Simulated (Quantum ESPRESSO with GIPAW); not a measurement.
# C2H8BN: from the crystal structure to its NMR spectrum, part 2 of 2

Aim: the magnetic shielding of every site in C2H8BN.

Quantum ESPRESSO with GIPAW; PBEsol.

So far. Step 2 (Self-consistent run): It converged in 12 cycles to an estimated accuracy of 8e-11 Ry, on 14 irreducible k-points.

### 3. GIPAW: job nmr (continued)

Level of this step: DFT, PBEsol, plane-wave PAW (pslibrary 1.0.0 recipes), scalar-relativistic, GIPAW shieldings (Quantum ESPRESSO with GIPAW).

The f-sum rule is met to 0.0038 of 47.5 (0.008 %). Converged shieldings require that this miss be small, but a small miss does not prove them. This build smooths some augmentation functions of the files as it reads them, which, it says, moves results; by how much was not measured here.

From the symmetric part of each tensor, with principal values σ11 ≤ σ22 ≤ σ33: σ_iso is their mean, the span is σ33 − σ11 and the skew 3(σ_iso − σ22)/span. (gipaw.x prints an anisotropy in another convention.)

```
site  atom no.  atoms in cell  σ_iso (ppm)  span (ppm)   skew
   N         1              2        221.9        46.7   0.66
C(1)         3              2        111.6        71.0   0.70
C(2)         5              2        112.2        72.3   0.72
   B         7              2         85.5        21.7   0.49
H(1)         9              2        21.89        4.70  -0.83
H(2)        11              2        21.67        4.71  -0.71
H(3)        13              2        22.49        7.52   0.64
H(4)        15              2        21.89        7.88   0.78
H(5)        17              2        22.18        7.60   0.70
H(6)        19              2        22.18        7.63   0.83
H(7)        21              2        22.10        7.82   0.82
H(8)        23              2        22.30        9.10   0.63
```

The macroscopic shape term is switched off. For a spherical sample the valence susceptibility of this run would add about 5 ppm to every site, a rough estimate, since the susceptibility converges slowly and lacks part of the PAW terms. Differences within the crystal don't depend on it, but shieldings of different compounds can't be compared to better than a few ppm without it.

In this run the largest span is that of C(2) (site symmetry 1), with principal values 84.7, 94.9 and 157.0 ppm.

How the isotropic values are made up (ppm). The core part is that of the free atom's core; bare is the current of the smooth valence states; the last two are what the PAW spheres add to the diamagnetic and the paramagnetic current:

| site | core | bare | reconstruction, dia | reconstruction, para |
| --- | --- | --- | --- | --- |
| N | 235.2 | 46.4 | 7.1 | -66.8 |
| C(1) | 200.0 | -19.8 | 4.7 | -73.3 |
| C(2) | 200.0 | -19.4 | 4.7 | -73.1 |
| B | 164.8 | -44.8 | 3.3 | -37.7 |
| H(1) | 0.0 | 20.8 | 1.1 | 0.0 |
| H(2) | 0.0 | 20.6 | 1.1 | 0.0 |
| H(3) | 0.0 | 21.4 | 1.1 | 0.0 |
| H(4) | 0.0 | 20.8 | 1.1 | 0.0 |
| H(5) | 0.0 | 21.1 | 1.1 | 0.0 |
| H(6) | 0.0 | 21.1 | 1.1 | 0.0 |
| H(7) | 0.0 | 21.0 | 1.1 | 0.0 |
| H(8) | 0.0 | 21.2 | 1.1 | 0.0 |

11B also has a quadrupolar coupling here. It is not given: on PAW files the efg job of this gipaw.x leaves out the augmentation charge of neighbouring atoms and can miss by tens of per cent.

### 4. Sites, surroundings and shifts

Spectra are read against a reference compound, and shifts rise as shieldings fall. A slope other than one corrects for the functional's tendency to overstate or understate differences of shielding. For ¹H and ⁷Li, with little paramagnetic shielding, slope and scatter come mostly from geometry, vibration and the shape term.

Shifts follow from reference lines fitted to measured solids with this functional and these files. 11B: δ = (95.8 − σ), zero at BF3.Et2O, fitted to 4 measured values, from BN, Ca(BH4)2 and LiBH4, with a scatter of 2.2 ppm r.m.s., with σ taken with the shape term of a sphere (5.3 ppm here); 13C: δ = (162.2 − σ), zero at TMS, fitted to 5 measured values, from C, Li2CO3, MgCO3, Na2CO3 and SiC, with a scatter of 0.85 ppm r.m.s., on σ without the shape term; 1H: δ = (29.71 − σ) / 1.204, zero at TMS, fitted to 11 measured values, from Ca(BH4)2, Ca(OH)2, CsH2PO4, LiBH4, LiH, MgH2, NaH, NaOH and NH4H2PO4, with a scatter of 0.61 ppm r.m.s., with σ taken with the shape term of a sphere (5.3 ppm here). Kinds of site that fitted badly were split off after the misses were seen, so the scatter is that of the points kept.

Covalently bonded atoms count as neighbours within 1.18 times the sum of their radii. Otherwise a cation's neighbours lie within 1.2 times its shortest bond (1.3 for large cations, each anion's radius taken off where they differ), and an anion's are the cations that count it.

```
site  atom no.  atoms in cell   surroundings     bonds (Å)  δ_iso (ppm)
   N         1              2  bound to C2B2  1.47 to 1.60            -
C(1)         3              2           CNH3  1.10 to 1.47         50.6
C(2)         5              2           CNH3  1.10 to 1.47         50.1
   B         7              2          BN2H2  1.22 to 1.60          5.0
H(1)         9              2     bound to B         1.219         2.11
H(2)        11              2     bound to B         1.220         2.29
H(3)        13              2     bound to C         1.104         1.61
H(4)        15              2     bound to C         1.098         2.11
H(5)        17              2     bound to C         1.104         1.87
H(6)        19              2     bound to C         1.104         1.87
H(7)        21              2     bound to C         1.099         1.94
H(8)        23              2     bound to C         1.105         1.77
```

The 2 C sites spread over 0.6 ppm in shielding, from C(1) (least shielded) to C(2). The 8 H sites spread over 0.82 ppm in shielding, from H(2) (least shielded) to H(3).

Simulated spectrum: 13C MAS at 40 kHz, 18.8 T (201.3 MHz), lines broadened by 0.8 ppm; rigid lattice, with dipolar and J couplings left out. Lines over 1.5 % of the strongest (ppm: area): 50.6: 1.00, 50.1: 1.00.

At this broadening the 2 sites give 1 resolved isotropic line.

Simulated spectrum: 1H MAS at 60 kHz, 9.4 T (400.2 MHz), lines broadened by 0.5 ppm; rigid lattice, with dipolar and J couplings left out. Lines over 1.5 % of the strongest (ppm: area): 1.94: 1.00.

At this broadening the 8 sites give 1 resolved isotropic line.

Simulated spectrum: 15N static powder, 23.5 T (101.5 MHz), lines broadened by 1 ppm; the axis counts ppm from the isotropic position of N, as −Δσ; rigid lattice, with dipolar and J couplings left out.

```tsv
offset (ppm)	intensity
24.1	0.00
22.3	0.00
20.4	0.01
18.6	0.09
17.0	0.49
15.1	0.55
13.3	0.62
11.7	0.75
10.3	1.00
9.8	0.93
8.0	0.64
6.4	0.54
4.5	0.47
2.7	0.43
0.9	0.40
-0.8	0.37
-2.6	0.35
-4.4	0.33
-6.0	0.32
-7.9	0.30
-9.7	0.29
-11.3	0.28
-13.2	0.27
-15.0	0.26
-16.8	0.25
-18.5	0.25
-20.3	0.24
-22.1	0.24
-23.8	0.23
-25.6	0.22
-27.4	0.21
-29.1	0.03
-30.9	0.00
-32.7	0.00
-34.4	0.00
```

Most prominent maxima (ppm: height): 10.3: 1.00.

### 5. What came out

| Quantity | Value |
| --- | --- |
| 11B shift | 5.0 ppm |
| 13C shift | 50.6, 50.1 ppm |
| 1H shift | 2.29 to 1.61, 8 sites ppm |
| 15N shielding without shape term | 221.9 ppm |

**Reading.** 11B has one site (BN2H2), with isotropic shift 5.0 ppm. 13C has 2 sites, in the ratio 1:1: C(1) (CNH3) at a shift of 50.6 and C(2) (CNH3) at a shift of 50.1 ppm. The closest two lie 0.57 ppm apart, less than the scatter of the reference line; errors within one crystal cancel in part, but their order is not certain. No sound run at another cutoff or mesh is at hand, so convergence rests on the f-sum rule and on experience with these files. Hydrogen's values are less sure: spans of ¹H carry errors of some ppm on PAW files, the bulk susceptibility matters on its narrow scale, and it is treated as a fixed classical nucleus at 0 K. Groups such as CNH3 often reorient fast at room temperature, which averages anisotropies and couplings that this rigid-lattice calculation keeps whole. This build of gipaw.x prints that it is not audited and that its numbers are no references by themselves. It also reports spline_ps as false although the input sets it; why was not traced.

Run times and hardware (PBEsol, BH8C2N, 24 atoms, k-mesh 3×3×3, cutoff 55 Ry), all on 8 MPI ranks of Arm Neoverse N1, shared host:

| program | run | wall time |
| --- | --- | --- |
| Quantum ESPRESSO's pw.x | SCF | 42 s |
| Quantum ESPRESSO's gipaw.x | NMR shieldings | 6.7 min |

Each time is that of one step. Some steps read the files of earlier runs, which need not all be listed here.

[Banner, clock, file and message-heading lines were taken out of the pw.x and gipaw.x logs.]

[Logs are printed without paths, hosts, clocks, repeated set-up lines and the standing remarks that a program may print on its own settings, such as how far it seeks lower states.]

[Hosts, paths, dates, database ids (printed as entryN), source tags and the programs' standing remarks are cut or masked in the printed files.]

[Where no reference line passes its bar on scatter, no shift is given, so a measured shift of this compound may stand uncompared.]

[This study's Quantum ESPRESSO runs used a patched development version (8.0dev).]
